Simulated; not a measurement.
**V_Li (0) in a 64-atom cell of LiTaF6 (R-3)**

Wanted: the geometry of V_Li at charge 0 in LiTaF6 (R-3), and the states that it brings. We take a cell of 64 host atoms with 1 Li taken out.

Calculated with an electronic-structure code; plane-wave PAW DFT, PBEsol and r2SCAN; relaxation and single points of a defect supercell.

Report form: the programs' logs are mostly left out.

### Step 1. The structure

The cell holds 63 atoms: 7 Li, 8 Ta and 48 F. Cell: a = 11.134 Å, b = 11.134 Å, c = 11.134 Å, α = 60.0°, β = 60.0°, γ = 60.0°. It derives from LiTaF6 (space group R-3). Nearest the centre at fractional (0.250, 0.750, 0.750): F30 at 2.03 Å, F31 at 2.03 Å, F28 at 2.03 Å, F29 at 2.03 Å, F26 at 2.03 Å, F27 at 2.03 Å, Ta49 at 3.94 Å, Ta2 at 3.94 Å.

As a file:

```xyz
63
Lattice="5.5634 3.2120 9.0934 -5.5634 3.2120 9.0934 0.0000 -6.4240 9.0934" Properties=species:S:1:pos:R:3 pbc="T T T"
Li    0.0000    0.0000    6.8200
Ta    0.0000    0.0000    0.0000
F     1.4170   -0.8578    7.9924
F    -1.4514   -0.7983    7.9924
F     0.0343    1.6561    7.9924
F    -1.4170    0.8578    5.6477
F     1.4514    0.7983    5.6477
F    -0.0343   -1.6561    5.6477
Li    0.0000   -3.2120   11.3667
Ta    0.0000   -3.2120    4.5467
F     1.4170   -4.0698   12.5391
F    -1.4514   -4.0103   12.5391
F     0.0343   -1.5559   12.5391
F    -1.4170   -2.3542   10.1944
F     1.4514   -2.4137   10.1944
F    -0.0343   -4.8681   10.1944
Li   -2.7817    1.6060   11.3667
Ta   -2.7817    1.6060    4.5467
F    -1.3646    0.7482   12.5391
F    -4.2331    0.8077   12.5391
F    -2.7474    3.2621   12.5391
F    -4.1987    2.4638   10.1944
F    -1.3303    2.4043   10.1944
F    -2.8160   -0.0501   10.1944
Ta   -2.7817   -1.6060    9.0934
F    -1.3646   -2.4638   17.0858
F    -4.2331   -2.4043   17.0858
F    -2.7474    0.0501   17.0858
F    -4.1987   -0.7482   14.7411
F    -1.3303   -0.8077   14.7411
F    -2.8160   -3.2621   14.7411
Li    2.7817    1.6060   11.3667
Ta    2.7817    1.6060    4.5467
F     4.1987    0.7482   12.5391
F     1.3303    0.8077   12.5391
F     2.8160    3.2621   12.5391
F     1.3646    2.4638   10.1944
F     4.2331    2.4043   10.1944
F     2.7474   -0.0501   10.1944
Li    2.7817   -1.6060   15.9134
Ta    2.7817   -1.6060    9.0934
F     4.1987   -2.4638   17.0858
F     1.3303   -2.4043   17.0858
F     2.8160    0.0501   17.0858
F     1.3646   -0.7482   14.7411
F     4.2331   -0.8077   14.7411
F     2.7474   -3.2621   14.7411
Li    0.0000    3.2120   15.9134
Ta    0.0000    3.2120    9.0934
F     1.4170    2.3542   17.0858
F    -1.4514    2.4137   17.0858
F     0.0343    4.8681   17.0858
F    -1.4170    4.0698   14.7411
F     1.4514    4.0103   14.7411
F    -0.0343    1.5559   14.7411
Li    0.0000    0.0000   20.4601
Ta    0.0000    0.0000   13.6401
F     1.4170   -0.8578   21.6325
F    -1.4514   -0.7983   21.6325
F     0.0343    1.6561   21.6325
F    -1.4170    0.8578   19.2878
F     1.4514    0.7983   19.2878
F    -0.0343   -1.6561   19.2878
```

Screening for the image-charge correction: ε∞ = 2.05, ε0 = 6.02, computed on the host (DFPT, PBEsol).

The cell's shortest repeat is 11.1 Å.

Spin is on, and the cell's moment is fixed at 1 μB.

### Step 2. Relaxing the atoms, PBEsol

Each atom starts 0.05 Å or so off its site in a random direction: a symmetric start keeps its symmetry, and would miss off-centre moves and Jahn–Teller distortions. Forces are taken at the zone centre alone. The electron count is odd, so at least one spin is unpaired; this run locks the moment at 1 μB.

File q0_M1.relax/input.yaml:

```yaml
crystal:
  lattice:
    - [2.78168807, 1.60600837, 4.54669953]
    - [-2.78168807, 1.60600837, 4.54669953]
    - [0.0, -3.21201669, 4.54669955]
  atoms:
    - { symbol: Li, position: [0.5, 0.5, 0.5] }
    - { symbol: Ta, position: [0.0, 0.0, 0.0] }
    - { symbol: F, position: [0.75164076, 0.24222292, 0.76398312] }
    - { symbol: F, position: [0.24222292, 0.76398312, 0.75164076] }
    - { symbol: F, position: [0.76398312, 0.75164076, 0.24222292] }
    - { symbol: F, position: [0.24835924, 0.75777708, 0.23601688] }
    - { symbol: F, position: [0.75777708, 0.23601688, 0.24835924] }
    - { symbol: F, position: [0.23601688, 0.24835924, 0.75777708] }
  supercell: [2, 2, 2]
  defects: [{ vacancy: 24 }]
basis:
  ecutwfc: 420
  xc_grid: 2
hamiltonian:
  xc: pbesol
kpoints:
  mp_grid: { grid: [1, 1, 1] }
magnetization:
  spin_polarized: true
  initial_magnetization: 1
  spin_locking: { lock_magnetization: hard }
scf:
  occupations: { method: fixed }
  max_iter: 100
output:
  forces: true
  charged_corrections: { epsilon: 2.05, static_epsilon: 6.02 }
relax:
  f_tol: 0.02
  max_steps: 80
  random_displacement: { amplitude: 0.05, seed: 4429 }
checkpoint:
  write: "../q0_M1.relax.run"
  compress: false
  write_wavefunctions: true
  write_every: 100000
```

Run with:

```bash
$ dft run input.yaml --threads 4 --pin off --max-ram 6594MiB --backend cpu --events-out ev --progress --plain --runs-dir out
```

The job ended after 5 min (4 threads of Arm Neoverse V2, shared host; peak memory 1.9 GiB).

Step by step:

```csv
step,energy less that of the first step (eV),largest force component (eV/Å)
1,0.0000,3.2033
2,-0.8292,1.3612
3,-0.9823,0.1416
4,-0.9893,0.0387
5,-0.9904,0.0075
```

The atoms that moved most (Å, from the sites as typed, ahead of the random displacement, the mean shift of all atoms taken out):

```csv
atom,dx,dy,dz,length
F31,-0.080,-0.033,-0.024,0.090
F28,0.080,0.033,0.023,0.090
F26,0.013,-0.070,0.002,0.071
F29,-0.014,0.069,-0.002,0.071
F58,-0.008,-0.055,-0.042,0.069
F8,-0.047,0.035,-0.036,0.069
F51,0.001,0.062,0.030,0.069
F5,0.046,-0.035,0.035,0.068
```

The largest force component ends at 0.0075 eV/Å, within the tolerance of 0.02 eV/Å. The energy fell by 0.99 eV, counted from the randomly displaced start.

Neighbours of the ideal centre at the end:

```csv
atom,distance (Å)
F26,2.061
F30,2.067
F31,2.067
F27,2.069
F28,2.078
F29,2.080
Ta49,3.924
Ta18,3.927
Ta57,3.930
Ta2,3.932
Ta41,3.939
Ta10,3.943
```

### Step 3. Single point

The relaxed structure is kept and the sampling changed to a 2×2×2 shifted mesh. This run also reports how far each state near the gap is spread, and the spin density at the nuclei.

The sampling is now a 2×2×2 shifted mesh.

File q0_M1.point/input.yaml:

```yaml
crystal:
  checkpoint: "../q0_M1.relax.run"
  host: checkpoint
basis:
  ecutwfc: 420
  xc_grid: 2
hamiltonian:
  xc: pbesol
kpoints:
  mp_grid: { grid: [2, 2, 2], shift: [0.5, 0.5, 0.5] }
magnetization:
  spin_polarized: true
  initial_magnetization: 1
  spin_locking: { lock_magnetization: hard }
scf:
  occupations: { method: fermi_dirac, width: 0.01 }
  max_iter: 100
output:
  forces: true
  eigenvalues: true
  charged_corrections:
    epsilon: 2.05
    static_epsilon: 6.02
    defect_position: [0.25, 0.75, 0.75]
  eigenstates: { localisation: true }
  populations: true
  efg: {}
checkpoint:
  read: "../q0_M1.relax.run"
  write: "../q0_M1.point.run"
  compress: false
  write_wavefunctions: false
  write_every: 100000
```

It took 3.7 min on 4 threads; peak memory 5.4 GiB; 14 min of CPU time.

Under PBEsol at a 2×2×2 shifted mesh the largest force component on this structure is 0.01 eV/Å.

States next to the filling edge at the first k-point, on the run's own zero (eigenstates.tsv). The participation number counts the atoms that a state is spread over, of 63; bands count from 0.

```csv
spin,band,energy (eV),occupation,participation,largest share on,share
down,225,-1.161,1.00,24.1,F47,0.07
down,226,-1.160,1.00,28.6,F7,0.06
down,227,-1.156,1.00,29.4,F59,0.05
down,228,-1.056,0.37,26.1,F27,0.07
down,229,-1.056,0.36,20.9,F28,0.07
down,230,-1.053,0.30,27.7,F27,0.06
down,231,5.250,0.00,16.3,Ta25,0.14
down,232,5.258,0.00,13.5,Ta25,0.14
down,233,5.259,0.00,12.7,Ta25,0.15
down,234,5.278,0.00,16.6,Ta57,0.10
down,235,5.335,0.00,9.8,Ta33,0.21
up,225,-1.171,1.00,23.4,F47,0.07
up,226,-1.170,1.00,28.2,F7,0.06
up,227,-1.166,1.00,28.8,F59,0.05
up,228,-1.142,1.00,24.0,F27,0.07
up,229,-1.141,1.00,25.2,F28,0.07
up,230,-1.137,1.00,32.6,F28,0.05
up,231,5.251,0.00,16.3,Ta25,0.14
up,232,5.258,0.00,13.5,Ta25,0.14
up,233,5.260,0.00,12.7,Ta25,0.15
up,234,5.278,0.00,16.6,Ta57,0.10
up,235,5.335,0.00,9.9,Ta33,0.21
```

Löwdin populations of the atoms near the centre, and their excess over far atoms of the same element, which can also hold differences between inequivalent host sites (the log counts sites from 0):

```csv
atom,distance from the centre (Å),electrons,excess
F26,2.06,7.338,-0.097
F30,2.07,7.338,-0.097
F31,2.07,7.338,-0.097
F27,2.07,7.338,-0.097
F28,2.08,7.338,-0.097
F29,2.08,7.338,-0.097
Ta49,3.92,10.924,0.002
Ta18,3.93,10.924,0.002
```

The largest moments in the atoms' spheres: F27 0.05, F30 0.05, F29 0.05, F26 0.05, F28 0.05, F31 0.05 μB.

Contact couplings A = (2/3) μ0 ge μB gN μN ρs / (2S h), for each element's most abundant magnetic isotope:

```csv
atom,isotope,distance from the centre (Å),contact spin density (e/Å³),A (MHz)
Ta2,181Ta,3.93,-0.170,-13.6
Ta57,181Ta,3.93,-0.170,-13.6
Ta10,181Ta,3.94,-0.169,-13.6
Ta49,181Ta,3.92,-0.169,-13.6
Ta18,181Ta,3.93,-0.168,-13.5
Ta41,181Ta,3.94,-0.168,-13.5
F37,19F,5.85,0.00610,3.8
F36,19F,5.85,0.00610,3.8
F34,19F,5.87,0.00609,3.8
F39,19F,5.87,0.00607,3.8
```

### Step 4. Single point, r2SCAN

r2SCAN on the same structure is run to see how far the result rests on the functional, though not on the errors that semilocal functionals share; the sampling changes too, to the zone centre alone, so differences hold both changes.

The sampling is now the zone centre alone.

File q0_M1.r2scan/input.yaml:

```yaml
crystal:
  checkpoint: "../q0_M1.relax.run"
  host: checkpoint
basis:
  ecutwfc: 500
  xc_grid: 2
hamiltonian:
  xc: r2scan
kpoints:
  mp_grid: { grid: [1, 1, 1] }
magnetization:
  spin_polarized: true
  initial_magnetization: 1
  spin_locking: { lock_magnetization: hard }
scf:
  occupations: { method: fermi_dirac, width: 0.01 }
  max_iter: 100
output:
  forces: true
  eigenvalues: true
  charged_corrections:
    epsilon: 2.05
    static_epsilon: 6.02
    defect_position: [0.25, 0.75, 0.75]
checkpoint:
  write: "../q0_M1.r2scan.run"
  compress: false
  write_wavefunctions: false
  write_every: 100000
```

Wall time 74 s (4 threads); peak memory 2.9 GiB; 4.8 min of CPU time.

Under r2SCAN at the zone centre alone the largest force component on this structure is 0.02 eV/Å. Filled and empty levels lie 0.00 eV apart, against 0.00 eV under PBEsol at the same k-points.

The largest moments in the atoms' spheres: F27 0.05, F30 0.05, F29 0.05, F26 0.05, F28 0.05, F31 0.05 μB.

From the caveats of place-levels on the PBEsol run of this state at a 2×2×2 shifted mesh, each cut to its opening words:

- charge 0 (1 μB): its alignment with the host at atomic sites is doubtful: the mean over the far sites moves by +0.0645 eV from their farther parts to their nearer, more than [...]

### Step 5. What came out

```yaml
charge: 0
total_moment: 1.00 μB, locked in the input
energy_gained_in_the_first_finished_relaxation_of_this_state_as_set_up: 0.99 eV, from the randomly displaced start
largest_displacement_from_the_ideal_sites_pbesol: 0.09 Å
atoms_nearest_to_the_centre_pbesol: F 2.06, F 2.07, F 2.07, F 2.07, F 2.08, F 2.08 Å
states_at_the_filling_edge: filled in part
largest_moment_in_an_atom_s_sphere: 0.05 μB on F27; 5 others come within a tenth of that
largest_moment_in_an_atom_s_sphere: 0.05 μB on F27; 5 others come within a tenth of that
```

In words: At charge 0 the cell relaxes by 0.99 eV from its start (a figure that depends in part on that start) in its first finished relaxation; after the last one (PBEsol) atoms stand up to 0.09 Å from the ideal sites. place-levels (PBEsol) holds charge 0 at 1 μB, and puts (+1/0) at 0.00 eV (with band filling) and (0/−1) at 0.42 eV above the valence top, with a gap of 6.35 eV. The energy fell by 0.990 eV from the randomly displaced start; against the sites as typed, F31 ends farthest off, by 0.09 Å, once the mean shift is taken out. Under PBEsol at a 2×2×2 shifted mesh, some levels at the filling edge are filled in part, under a smearing of 0.01 eV. Under PBEsol the spin or a carrier reads as spread out; as far as it is, those hyperfine couplings shrink as the cell grows and aren't those of a centre alone. What this leaves open: PBEsol makes the gap too small and tends to spread out bound carriers; spin–orbit coupling, which can matter with heavy atoms, is left out.

[Logs are printed without paths, hosts, clocks, repeated set-up lines and the standing remarks that a program may print on its own settings, such as how far it seeks lower states.]

[Hosts, paths, dates, database ids (printed as entryN), source tags and the programs' standing remarks are cut or masked in the printed files.]

[A defect's name tells the site on which it was built; relaxed atoms can leave that site.]

[For some hosts the program warned that the k-mesh of the response run may be too coarse for force constants and the static dielectric constant; such warnings are not shown here.]
